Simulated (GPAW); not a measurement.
# A GW chain in GPAW: MoSe2 (P6_3/mmc), part 2 of 2

How does a plane-wave GW calculation on MoSe2 (P6_3/mmc) run from the first input to the gap?

GPAW 26.7.0; PBE and many-body steps on it, plane waves. Known limits of the many-body steps: not at the basis limit; no spin-orbit coupling; coarse k mesh.

So far. Step 3 (Bands along the symmetry lines): The gap is 0.869 eV, as in the run before at this level. Step 4 (Empty states on the mesh, 6×6×1 mesh, 284 bands): On this mesh the gap is 0.869 eV.

The database entry behind the starting cell has ideal inner coordinates that were not refined, so it need not match the best structure at ambient conditions.

## Step 5: Screening and self-energy, 6×6×1 mesh, 274 bands, screening to 100 eV

Now the one-shot GW correction: screening in the RPA, then the self-energy of the levels asked for.

This step: G0W0 on PBE, plane waves, PAW.

run.py reads:

```python
import json
import numpy as np
from gpaw.mpi import world
from gpaw.response.g0w0 import G0W0

gw = G0W0('full.gpw',
    filename='gw',
    kpts=[0, 4],
    bands=(24, 28),
    ecut=100,
    nbands=274,
    integrate_gamma='WS',
    ppa=True)
gw.calculate()
res = {mode: {k: v for k, v in r.items() if k != 'sigma_eskwn'}
       for mode, r in gw.all_results.items()}

if world.rank == 0:
    with open('result.json', 'w') as f:
        json.dump(res, f, default=lambda x: x.tolist())
```

Run with:

```
mpirun -n 4 gpaw python run.py
```

Numbers of over 12 decimals in the logs are rounded to 6 here.

What it wrote:

```text
Using integrator: PointIntegrator
FrequencyGridDescriptor(from 0.000+0.000j to 0.000+27.211j eV, 2 points)
Nonperiodic BCs:  [False False False]
Using integrator: PointIntegrator
FrequencyGridDescriptor(from 0.000+0.000j to 0.000+27.211j eV, 2 points)
Nonperiodic BCs:  [False False False]
  ___  _ _ _
 |   || | | |
 | | || | | |
 |__ ||_____|
 |___|

BZ k-points: Symmetries present (total): 12

  [... matrices ...]
36 k-points: 6 x 6 x 1 Monkhorst-Pack grid + [1/12,1/12,0.000000]
7 k-points in the irreducible part of the Brillouin zone
       k-points in crystal coordinates                weights
   0:     0.00000000    0.00000000    0.00000000          1/36
   1:     0.16666667    0.00000000    0.00000000          6/36
   2:     0.33333333   -0.16666667    0.00000000          6/36
   3:     0.33333333    0.00000000    0.00000000          6/36
   4:     0.33333333    0.33333333    0.00000000          2/36
   5:     0.50000000    0.33333333    0.00000000         12/36
   6:     0.50000000    0.50000000    0.00000000          3/36

Distributing spins, k-points and bands (1 x 2 x 4) over 4 processes
Number of blocks: 1

Quasi particle states:
k-points (IBZ indices): [0, 4]
Band range: (24, 28)
  [... matrices ...]
Computational parameters:
Plane wave cut-off: 100 eV
Number of bands: 274
Coulomb cutoff: None
Broadening: 0.1 eV

fxc modes: GW
Kernel: RPA
Using Godby-Needs plasmon-pole approximation:
  Fitting energy: i*E0, E0 = 1.000 Hartree
Summing all q:

Calculating screened Coulomb potential
No Coulomb truncation
FrequencyGridDescriptor(from 0.000+0.000j to 0.000+27.211j eV, 2 points)
Removing empty qpoint cache files...

Calculating chi0 body with:
    Ground state adapter containing:
    Number of spins: 1
    Number of kpoints: 36
    Number of irreducible kpoints: 7
    Number of completely occupied states: 26
    Number of partially occupied states: 26
    Occupied states memory: 8.2265625 M / cpu

    Linear response parametrization:
    q_c: [1.3877787807814457e-17, 1.3877787807814457e-17, 0.0]
    Number of frequency points: 2
    Planewave cutoff: 100.0
    Number of bands: 274
    Number of planewaves: 291
    Broadening (eta): 1e-06
    comm.size: 4
    kncomm.size: 4
    blockcomm.size: 1

    Memory estimate of potentially large arrays:
        chi0_wGG: 2.584259 M / cpu
Integrating chi0 body.

Symmetries of q_c:
    Direct symmetries (Uq -> q): 12
    Indirect symmetries (TUq -> q): 0
In total 12 allowed symmetries.

  [... matrices ...]
7 groups of equivalent kpoints. 80.555556% reduction.

Integral kind: response function
Integrating chi0 head and wings.

Symmetries of q_c:
    Direct symmetries (Uq -> q): 12
    Indirect symmetries (TUq -> q): 0
In total 12 allowed symmetries.

  [... matrices ...]
7 groups of equivalent kpoints. 80.555556% reduction.

Integral kind: response function wings

Calculating chi0 body with:
    Ground state adapter containing:
    Number of spins: 1
    Number of kpoints: 36
    Number of irreducible kpoints: 7
    Number of completely occupied states: 26
    Number of partially occupied states: 26
[... the further q-points ...]

Results:
f:      Occupation numbers
eps:     KS-eigenvalues [eV]
vxc:     KS vxc [eV]
exx:     Exact exchange [eV]
sigma:   Self-energies [eV]
dsigma:  Self-energy derivatives
Z:       Renormalization factors
qp:      QP-energies [eV]

k-point 0 (0): (0.000, 0.000, 0.000)                GW
band       f     eps     vxc     exx   sigma  dsigma       Z      qp
                                                                   GW
  24   1.000   7.571 -15.830 -17.943   1.747  -0.260   0.794   7.280
  25   1.000   8.447 -19.227 -19.626   0.895  -0.284   0.779   8.833
  26   0.000  10.848 -18.266 -13.870  -3.515  -0.271   0.787  11.542
  27   0.000  10.848 -18.266 -13.870  -3.515  -0.271   0.787  11.542

k-point 1 (4): (0.333, 0.333, 0.000)                GW
band       f     eps     vxc     exx   sigma  dsigma       Z      qp
                                                                   GW
  24   1.000   7.784 -18.453 -18.791   0.845  -0.287   0.777   8.179
  25   1.000   7.955 -19.052 -19.298   0.821  -0.288   0.776   8.402
  26   0.000   9.315 -20.344 -16.059  -3.035  -0.293   0.774  10.282
  27   0.000   9.315 -20.344 -16.059  -3.035  -0.293   0.774  10.282
```

Wall time 2.9 min (4 MPI ranks of Intel Xeon Platinum 8259CL at 2.50GHz (Skylake/Cascade Lake), shared host); peak memory 1.9 GiB; 12 min of CPU time.

Numbers from this step:

* G0W0 gap on the points computed: 1.449 eV
* least direct G0W0 gap on the computed points: 1.881 eV
* Z at the valence top: 0.7790
* Z at the conduction bottom: 0.7736
* starting gap on the mesh: 0.8685 eV
* k of the valence top: 0, 0, 0
* k of the conduction bottom: 0.3333, 0.3333, 0

The gap on the mesh goes from 0.87 eV to 1.45 eV, a correction of +0.58 eV.

Limits: finite bands, cutoff and mesh; no spin-orbit coupling; coarse k mesh. v1 is the top filled band, c1 the lowest empty one. The levels before and after the correction (eV, zero at the valence-band top of each column):

```csv
,conduction bottom,valence top
Kohn-Sham,0.87,0.00
G0W0,1.45,0.00
```

```csv
,level,energy (eV)
Kohn-Sham,Γ v2,-0.876
Kohn-Sham,Γ v1,0.000
Kohn-Sham,Γ c1-c2,2.401
Kohn-Sham,(0.333 0.333 0) v2,-0.662
Kohn-Sham,(0.333 0.333 0) v1,-0.492
Kohn-Sham,(0.333 0.333 0) c1-c2,0.869
G0W0,Γ v2,-1.553
G0W0,Γ v1,0.000
G0W0,Γ c1-c2,2.709
G0W0,(0.333 0.333 0) v2,-0.654
G0W0,(0.333 0.333 0) v1,-0.431
G0W0,(0.333 0.333 0) c1-c2,1.449
```

## Step 6: Where the time went

Times are wall times on 4 MPI ranks of Intel Xeon Platinum 8259CL at 2.50GHz (Skylake/Cascade Lake), shared host, good to a factor of about two.

```csv
step,time,share,memory (GiB)
ground state,19 s,7 %,0.82
bands along the symmetry lines,33 s,13 %,0.98
empty states on the mesh,33 s,13 %,2.7
screening and self-energy,2.9 min,67 %,1.9
```

## Step 7: Summary of results

- PBE gap: 0.87 eV, indirect
- G0W0 gap on the mesh: 1.45 eV
- GW settings: 6×6×1 mesh, 274 bands, screening to 100 eV, Godby-Needs plasmon pole
- known limits: not at the basis limit; no spin-orbit coupling; coarse k mesh

In words: G0W0 moves the gap on the mesh from 0.87 eV to 1.45 eV (+0.58 eV), with Z of 0.78 and 0.77 at the edges. Only 2 of the mesh's irreducible points were corrected, so a valley elsewhere could overtake. The dearest step here is «screening and self-energy». Bands and cutoff are finite, so the gap is not at the basis limit. The miss can reach some tenths of an eV and take either sign; the mesh is an error of its own. These stock PAW sets were not made for GW; the filled d or f shell of Se lies in the frozen core, which bears on start and correction. In the G0W0 run levels were corrected at 2 k points alone, so a gap called «on the mesh» is the least over those, and an edge elsewhere would be missed. The 6×6×1 mesh is coarse for this cell, which bears on the long-range parts of exchange and screening. The many-body steps are scalar-relativistic: spin-orbit coupling is not in them.

[Paths, hosts, dates, memory and timing lines, banners, echoed tables and standing remarks are left out of the program output.]

[Logs are printed without paths, hosts, clocks, repeated set-up lines and the standing remarks that a program may print on its own settings, such as how far it seeks lower states.]

[Runs of the session that timed out or met a known fault of the program may be left out.]

[Hosts, paths, dates, database ids (printed as entryN), source tags and the programs' standing remarks are cut or masked in the printed files.]
